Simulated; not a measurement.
# Calculated records

```
! title: SnAs (Fm-3m): from the cell to its phonons
! method: DFT PBEsol, scalar-relativistic, plane waves, PAW
! program: unnamed code
! settings of one run: cutoff 420 eV, 16×16×16 k-mesh, 4×4×4 q-mesh, Methfessel-Paxton occupations, smearing width 0.2 eV
! cost: 4 runs, 13 min in all on 4 threads of Intel Xeon Platinum 8488C (Sapphire Rapids), shared host (the runs of this entry)
! notes: The database entry behind the starting cell differs from later determinations by our own check (an axis about 0.7 % short against later determinations). The program’s warnings: eigensolver not converged. With no gap, or one that is small against the smearing, the frequencies hang on the k mesh and the smearing, most of all near Kohn anomalies. The phonon runs are without spin polarisation, although the cell has an odd electron count. Spin-orbit coupling is left out, which can matter for the heavy elements here. A phonon run warned that its eigensolver left some bands unconverged in a pass. [rest of the remark cut]
! space group after relaxation (within 0.01 Å): Fm-3m
! volume per atom: 23.3 Å³
! electronic character: no gap on this mesh
! highest optical mode at the zone centre (no LO-TO term): 97.5 cm⁻¹
! lowest optical zone-centre mode: 97.5 cm⁻¹
! lowest mode on the q mesh (acoustic modes at Γ apart): 40.6 cm⁻¹
! highest frequency on the path or at a solved wavevector: 161 cm⁻¹
! zero-point energy per atom: 20.3 meV
! heat capacity at 300 K: 24.3 J/(mol atoms K)
! vibrational entropy at 300 K: 42.9 J/(mol atoms K)
! Debye temperature (second moment): 212 K
! imaginary modes on the 4×4×4 q mesh: none
CELL_PARAMETERS angstrom
0.00000 2.85641 2.85641
2.85641 0.00000 2.85641
2.85641 2.85641 0.00000
ATOMIC_POSITIONS crystal
Sn 0.00000 0.00000 0.00000
As 0.50000 0.50000 0.50000
```

[Logs are printed without paths, hosts, clocks, repeated set-up lines and the standing remarks that a program may print on its own settings, such as how far it seeks lower states.]

[Hosts, paths, dates, database ids (printed as entryN), source tags and the programs' standing remarks are cut or masked in the printed files.]
